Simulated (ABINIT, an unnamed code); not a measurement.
## ZnGa2S4 (P-42m): one start, several treatments of the self-energy

Aim: compare treatments of exchange, screening and correlation for the gap of ZnGa2S4 (P-42m).

Calculated with ABINIT 10.8.3; LDA and many-body steps on it, plane waves.

## (1) The structure

It takes space group P-42m (No. 111, tetragonal). The conventional cell has a = 5.195 Å, b = 5.195 Å, c = 5.369 Å, α = 90.00°, β = 90.00°, γ = 90.00°. Nearest to Zn lie 4 S at 2.33 Å. Nearest to Ga lie 4 S at 2.29 Å. Nearest to S lie 2 Ga at 2.29 Å and 1 Zn at 2.33 Å. Farther neighbours and most contacts between anions are not listed.

The cell and positions are those that the Materials Project relaxed with its own functionals (PBE, PBE+U or r2SCAN), kept fixed.

## (2) Empty states on the mesh, 2×2×2 mesh, 407 bands

This step: ABINIT 10.8.3; DFT, LDA, plane waves, norm-conserving pseudopotentials.

The sums over transitions need many empty states on a uniform mesh; this step solves for them.

Contents of run.abi:

```
acell 3*1.0 Angstrom
rprim 
  5.194523920000 0.000000000000 0.000000000000
  0.000000000000 5.194523920000 0.000000000000
  0.000000000000 0.000000000000 5.368694140000
ntypat 3
znucl 30 31 16
natom 7
typat 1 2 2 3 3 3 3
xred 
  0.000000000000 0.000000000000 0.000000000000
  0.000000000000 0.500000000000 0.500000000000
  0.500000000000 0.000000000000 0.500000000000
  0.737674620000 0.737674620000 0.244756070000
  0.262325380000 0.262325380000 0.244756070000
  0.262325380000 0.737674620000 0.755243930000
  0.737674620000 0.262325380000 0.755243930000
pp_dirpath "pseudos"
pseudos "Zn.upf, Ga.upf, S.upf"
ecut 45
ngkpt 2 2 2
nshiftk 1
shiftk 0 0 0
kptopt 1
chksymbreak 0
iscf -2
irdden 1
istwfk *1
nband 407
nbdbuf 36
tolwfr 1e-09
nstep 60
prtvol 0
indata_prefix "in"
outdata_prefix "out"
tmpdata_prefix "tmp"
```

Command:

```console
OMP_NUM_THREADS=1 mpirun -n 4 abinit run.abi > log
```

Numbers of over 12 decimals in the logs are rounded to 6 here.

The program printed:

```text
.Version 10.8.3 of ABINIT. v10.8.2 released Aug 2026.

 Symmetries : space group P-4 2 m (#111); Bravais tP (primitive tetrag.)
[... echo of the input left out ...]
== DATASET  1 ==================================================================
-   mpi_nproc: 4, omp_nthreads: 1 (-1 if OMP is not activated)

--- !DatasetInfo
iteration_state: {dtset: 1, }
dimensions: {natom: 7, nkpt: 6, mband: 407, nsppol: 1, nspinor: 1, nspden: 1, mpw: 14128, }
cutoff_energies: {ecut:  45.0, pawecutdg:  -1.0, }
[...]
3.57518    3.59624    3.60123    3.64124    3.64681    3.64682    3.64862    3.65527
   3.65528    3.66480    3.67449    3.67457    3.68940    3.68963    3.70035    3.70204
   3.70229    3.70626    3.70688    3.71120    3.73589    3.74326    3.74815
 prteigrs : prtvol=0 or 1, do not print more k-points.

== END DATASET(S) ==============================================================
================================================================================

 -outvars: echo values of variables after computation  --------
            nband         407
             nkpt           6
          spgroup         111
 [... the other variables as echoed above ...]

 Calculation completed.
```

It took 11 min on 4 MPI ranks of Arm Neoverse V2, shared host; peak memory 1 GiB.

Numbers from this step:

```yaml
gap: 1.823 eV
k_of_the_valence_top: 0, 0, 0
k_of_the_conduction_bottom: 0, 0, 0
least_direct_gap: 1.823 eV
k_points_computed: 6
lowest_point_of_the_top_converged_band_above_the_valence_top: 90.9356 eV
```

On this mesh the gap is 1.823 eV.

The density comes from a self-consistent run that is not shown.

## (3) Screening, 2×2×2 mesh, 177 bands, screening to 141.5 eV

The RPA dielectric matrix is built and inverted for each q.

This step: RPA screening on LDA, plane waves, norm-conserving pseudopotentials.

Changes to run.abi since step 2:

```diff
@@ -25,10 +25,11 @@
 chksymbreak 0
-iscf -2
-irdden 1
 istwfk *1
-nband 407
-nbdbuf 36
-tolwfr 1e-09
-nstep 60
-prtvol 0
+occopt 1
+irdwfk 1
+optdriver 3
+nband 177
+ecuteps 5.2
+inclvkb 2
+awtr 1
+symchi 1
 indata_prefix "in"
```

The program printed:

```text
.Version 10.8.3 of ABINIT. v10.8.2 released Aug 2026.

 Symmetries : space group P-4 2 m (#111); Bravais tP (primitive tetrag.)
[... echo of the input left out ...]
== DATASET  1 ==================================================================
-   mpi_nproc: 4, omp_nthreads: 1 (-1 if OMP is not activated)

--- !DatasetInfo
iteration_state: {dtset: 1, }
dimensions: {natom: 7, nkpt: 6, mband: 177, nsppol: 1, nspinor: 1, nspden: 1, mpw: 14128, }
cutoff_energies: {ecut:  45.0, pawecutdg:  -1.0, }
electrons: {nelect:   8.60000000E+01, charge:   0.00000000E+00, occopt:   1.00000000E+00, tsmear:   1.00000000E-02, }

 SCREENING: Calculation of the susceptibility and dielectric matrices

 Based on a program developped by R.W. Godby, V. Olevano, G. Onida, and L. Reining.
 Incorporated in ABINIT by V. Olevano, G.-M. Rignanese, and M. Torrent.
.Using double precision arithmetic ; gwpc =  8

[... cell and pseudopotentials left out ...]
--------------------------------------------------------------------------------

 ==== K-mesh for the wavefunctions ====
 Number of points in the irreducible wedge :     6
[... list of points left out ...]
 Together with  8 symmetry operations and time-reversal symmetry
 yields     8 points in the full Brillouin Zone.

 ==== Q-mesh for the screening function ====
 Number of points in the irreducible wedge :     6
[... list of points left out ...]
 Together with  8 symmetry operations and time-reversal symmetry
 yields     8 points in the full Brillouin Zone.

 setmesh: FFT mesh size selected  =    40x   40x   45
          total number of points  =        72000

 vcoul_init : cutoff-mode = AUXILIARY_FUNCTION
 q-points for optical limit:   1
     1)      0.000010    0.000020    0.000030

- screening: taking advantage of time-reversal symmetry
- Maximum band index for partially occupied states nbvw = 43
- Remaining bands to be divided among processors   nbcw = 134
- Number of bands treated by each node ~33

 Number of electrons calculated from density =   86.0000; Expected =   86.0000
 average of density, n =  0.087971
 r_s =    1.3948
 omega_plasma =   28.6106 [eV]

 calculating chi0 at frequencies [eV] :
  1    0.000000E+00    0.000000E+00
  2    0.000000E+00    2.861057E+01

--------------------------------------------------------------------------------
  q-point number  1        q = ( 0.000000, 0.000000, 0.000000) [r.l.u.]
--------------------------------------------------------------------------------
[... chi0 elements left out ...]
 For q-point:  0.000010 0.000020 0.000030
  dielectric constant =   9.4497
  dielectric constant without local fields =  10.7560

  Average fulfillment of the sum rule on Im[epsilon] for q-point    1 :     35.73  [%]
[... wings left out ...]
  q-point number  2        q = ( 0.500000, 0.000000, 0.000000) [r.l.u.]
--------------------------------------------------------------------------------
[... chi0 elements left out ...]
  Average fulfillment of the sum rule on Im[epsilon] for q-point    2 :     38.55  [%]

 [... 4 further q-points ...]
```

Run time: 2.9 min. Hardware: 4 MPI ranks; peak memory 3.1 GiB.

Numbers from this step:

| Quantity | Value |
| --- | --- |
| ε∞ with local fields, on this mesh, along the program's q direction | 9.450 |
| the same without local fields | 10.76 |
| plasma frequency | 28.61 eV |
| plane waves in the screening matrix | 539 |

Local fields lower ε∞ by 12 %. On a Γ-centred mesh this coarse the value itself is usually too large, while a short band sum pulls it down.

## (4) G0W0, Godby-Needs plasmon pole

The self-energy is evaluated for the states that the input lists, and the levels follow from it, in one-shot runs by the linearised quasiparticle equation.

This step: G0W0 on LDA, plane waves, norm-conserving pseudopotentials.

Changes to run.abi since step 3:

```diff
@@ -28,8 +28,15 @@
 irdwfk 1
-optdriver 3
+optdriver 4
 nband 177
+gwcalctyp 0
+ecutsigx 45
+symsigma 1
+nkptgw 1
+kptgw 
+  0.0000000000 0.0000000000 0.0000000000
+bdgw 
+  42 45
 ecuteps 5.2
-inclvkb 2
-awtr 1
-symchi 1
+irdscr 1
+ppmodel 1
 indata_prefix "in"
```

The program printed:

```text
.Version 10.8.3 of ABINIT. v10.8.2 released Aug 2026.

 Symmetries : space group P-4 2 m (#111); Bravais tP (primitive tetrag.)
[... echo of the input left out ...]
== DATASET  1 ==================================================================
-   mpi_nproc: 4, omp_nthreads: 1 (-1 if OMP is not activated)

--- !DatasetInfo
iteration_state: {dtset: 1, }
dimensions: {natom: 7, nkpt: 6, mband: 177, nsppol: 1, nspinor: 1, nspden: 1, mpw: 14128, }
cutoff_energies: {ecut:  45.0, pawecutdg:  -1.0, }
electrons: {nelect:   8.60000000E+01, charge:   0.00000000E+00, occopt:   1.00000000E+00, tsmear:   1.00000000E-02, }

 SIGMA: Calculation of the GW corrections

 Based on a program developped by R.W. Godby, V. Olevano, G. Onida, and L. Reining.
 Incorporated in ABINIT by V. Olevano, G.-M. Rignanese, and M. Torrent.
.Using double precision arithmetic ; gwpc =  8

[... cell and pseudopotentials left out ...]
--------------------------------------------------------------------------------

 ==== K-mesh for the wavefunctions ====
 Number of points in the irreducible wedge :     6
[... list of points left out ...]
 Together with  8 symmetry operations and time-reversal symmetry
 yields     8 points in the full Brillouin Zone.

 ==== Q-mesh for screening function ====
 Number of points in the irreducible wedge :     6
[... list of points left out ...]
 Together with  8 symmetry operations and time-reversal symmetry
 yields     8 points in the full Brillouin Zone.

 vcoul_init : cutoff-mode = AUXILIARY_FUNCTION
 q-points for optical limit:   1
     1)      0.000010    0.000020    0.000030
 setmesh: FFT mesh size selected  =    60x   60x   64
          total number of points  =       230400

 Number of electrons calculated from density =   86.0000; Expected =   86.0000
 average of density, n =  0.087971
 r_s =    1.3948
 omega_plasma =   28.6106 [eV]

 === KS Band Gaps ===
  >>>> For spin  1
   Minimum direct gap =   1.8234 [eV], located at k-point      :   0.0000  0.0000  0.0000
   Fundamental gap    =   1.8234 [eV], Top of valence bands at :   0.0000  0.0000  0.0000
                                       Bottom of conduction at :   0.0000  0.0000  0.0000
 SIGMA fundamental parameters:
 PLASMON POLE MODEL  1
 number of plane-waves for SigmaX                14063
 number of plane-waves for SigmaC and W            539
 number of plane-waves for wavefunctions         14063
 number of bands                                   177
 number of independent spin polarizations            1
 number of spinorial components                      1
 number of k-points in IBZ                           6
 number of q-points in IBZ                           6
 number of symmetry operations                       8
 number of k-points in BZ                            8
 number of q-points in BZ                            8
 number of frequencies for dSigma/dE                 9
 frequency step for dSigma/dE [eV]                0.25
 number of omega for Sigma on real axis              0
 max omega for Sigma on real axis  [eV]           0.00
 zcut for avoiding poles [eV]                     0.10

 EPSILON^-1 parameters (SCR file):
 dimension of the eps^-1 matrix on file            539
 dimension of the eps^-1 matrix used               539
 number of plane-waves for wavefunctions         14063
 number of bands                                   177
 number of q-points in IBZ                           6
 number of frequencies                               2
 number of real frequencies                          1
 number of imag frequencies                          1

 matrix elements of self-energy operator (all in [eV])

 Perturbative Calculation

--- !SelfEnergy_ee
iteration_state: {dtset: 1, }
kpoint     : [   0.000,    0.000,    0.000, ]
spin       : 1
KS_gap     :    1.823
QP_gap     :    3.245
Delta_QP_KS:    1.422
data: !SigmaeeData |
     Band     E0 <VxcDFT>   SigX SigC(E0)      Z dSigC/dE  Sig(E)    E-E0       E
       42   3.400 -14.285 -17.205   2.333   0.780  -0.281 -14.743  -0.458   2.942
       43   3.400 -14.285 -17.205   2.333   0.780  -0.281 -14.743  -0.458   2.942
       44   5.223 -12.766  -8.089  -3.475   0.802  -0.246 -11.802   0.964   6.187
       45   6.071 -12.598  -8.014  -3.366   0.807  -0.240 -11.616   0.982   7.053

== END DATASET(S) ==============================================================
================================================================================

 -outvars: echo values of variables after computation  --------
           etotal      0.0000000000E+00
            nband         177
             nkpt           6
          spgroup         111
 [... the other variables as echoed above ...]

 Calculation completed.
```

It took 17 s on 4 MPI ranks; peak memory 2.1 GiB.

Numbers from this step:

```yaml
g0w0_gap_on_the_points_computed: 3.245 eV
starting_gap_on_the_mesh: 1.823 eV
k_of_the_valence_top: 0, 0, 0
k_of_the_conduction_bottom: 0, 0, 0
z_at_the_valence_top: 0.78
z_at_the_conduction_bottom: 0.802
least_direct_g0w0_gap_on_the_computed_points: 3.245 eV
```

The gap on the mesh goes from 1.82 eV to 3.25 eV, a correction of +1.42 eV.

## (5) G0W0, Engel-Farid plasmon pole

Changes to run.abi since step 4:

```diff
@@ -40,3 +40,3 @@
 irdscr 1
-ppmodel 1
+ppmodel 4
 indata_prefix "in"
```

The program printed:

```text
.Version 10.8.3 of ABINIT. v10.8.2 released Aug 2026.

 Symmetries : space group P-4 2 m (#111); Bravais tP (primitive tetrag.)
[... echo of the input left out ...]
== DATASET  1 ==================================================================
-   mpi_nproc: 4, omp_nthreads: 1 (-1 if OMP is not activated)

--- !DatasetInfo
iteration_state: {dtset: 1, }
dimensions: {natom: 7, nkpt: 6, mband: 177, nsppol: 1, nspinor: 1, nspden: 1, mpw: 14128, }
cutoff_energies: {ecut:  45.0, pawecutdg:  -1.0, }
electrons: {nelect:   8.60000000E+01, charge:   0.00000000E+00, occopt:   1.00000000E+00, tsmear:   1.00000000E-02, }

 SIGMA: Calculation of the GW corrections

 Based on a program developped by R.W. Godby, V. Olevano, G. Onida, and L. Reining.
 Incorporated in ABINIT by V. Olevano, G.-M. Rignanese, and M. Torrent.
.Using double precision arithmetic ; gwpc =  8

[... cell and pseudopotentials left out ...]
--------------------------------------------------------------------------------

 ==== K-mesh for the wavefunctions ====
 Number of points in the irreducible wedge :     6
[... list of points left out ...]
 Together with  8 symmetry operations and time-reversal symmetry
 yields     8 points in the full Brillouin Zone.

 ==== Q-mesh for screening function ====
 Number of points in the irreducible wedge :     6
[... list of points left out ...]
 Together with  8 symmetry operations and time-reversal symmetry
 yields     8 points in the full Brillouin Zone.

 vcoul_init : cutoff-mode = AUXILIARY_FUNCTION
 q-points for optical limit:   1
     1)      0.000010    0.000020    0.000030
 setmesh: FFT mesh size selected  =    60x   60x   64
          total number of points  =       230400

 Number of electrons calculated from density =   86.0000; Expected =   86.0000
[...]
number of k-points in IBZ                           6
 number of q-points in IBZ                           6
 number of symmetry operations                       8
 number of k-points in BZ                            8
 number of q-points in BZ                            8
 number of frequencies for dSigma/dE                 9
 frequency step for dSigma/dE [eV]                0.25
 number of omega for Sigma on real axis              0
 max omega for Sigma on real axis  [eV]           0.00
 zcut for avoiding poles [eV]                     0.10

 EPSILON^-1 parameters (SCR file):
 dimension of the eps^-1 matrix on file            539
 dimension of the eps^-1 matrix used               539
 number of plane-waves for wavefunctions         14063
 number of bands                                   177
 number of q-points in IBZ                           6
 number of frequencies                               2
 number of real frequencies                          1
 number of imag frequencies                          1

 matrix elements of self-energy operator (all in [eV])

 Perturbative Calculation

--- !SelfEnergy_ee
iteration_state: {dtset: 1, }
kpoint     : [   0.000,    0.000,    0.000, ]
spin       : 1
KS_gap     :    1.823
QP_gap     :    3.246
Delta_QP_KS:    1.423
data: !SigmaeeData |
     Band     E0 <VxcDFT>   SigX SigC(E0)      Z dSigC/dE  Sig(E)    E-E0       E
       42   3.400 -14.285 -17.205   2.175   0.792  -0.262 -14.875  -0.590   2.809
       43   3.400 -14.285 -17.205   2.175   0.792  -0.262 -14.875  -0.590   2.809
       44   5.223 -12.766  -8.089  -3.656   0.816  -0.226 -11.933   0.833   6.056
       45   6.071 -12.598  -8.014  -3.493   0.818  -0.223 -11.706   0.891   6.962

== END DATASET(S) ==============================================================
================================================================================

 -outvars: echo values of variables after computation  --------
           etotal      0.0000000000E+00
            nband         177
             nkpt           6
          spgroup         111
 [... the other variables as echoed above ...]

 Calculation completed.
```

It took 12 s on 4 MPI ranks; peak memory 1.7 GiB.

Numbers from this step:

| Item | Value |
| --- | --- |
| G0W0 gap on the points computed | 3.247 eV |
| starting gap on the mesh | 1.823 eV |
| k of the valence top | 0, 0, 0 |
| k of the conduction bottom | 0, 0, 0 |
| Z at the valence top | 0.792 |
| Z at the conduction bottom | 0.816 |
| least direct G0W0 gap on the computed points | 3.247 eV |

Against G0W0 in ABINIT (2×2×2 mesh, 177 bands, screening to 141.5 eV, Godby-Needs plasmon pole), the gap moves by +0.002 eV.

[end of part 1 of 2]

[Paths, hosts, dates, memory and timing lines, banners, echoed tables and standing remarks are left out of the program output.]

[Logs are printed without paths, hosts, clocks, repeated set-up lines and the standing remarks that a program may print on its own settings, such as how far it seeks lower states.]

[Runs of the session that timed out or met a known fault of the program may be left out.]

[Hosts, paths, dates, database ids (printed as entryN), source tags and the programs' standing remarks are cut or masked in the printed files.]

[G0W0 gaps are taken among the corrected bands and points alone; a level outside them can change the order at an edge.]

[Where the unnamed code stands beside ABINIT at settings called matched, ABINIT's density can come from a denser mesh and the files from another edition; pairs whose starting gaps differed by over 0.03 eV were left out, so agreement reads better than it is.]
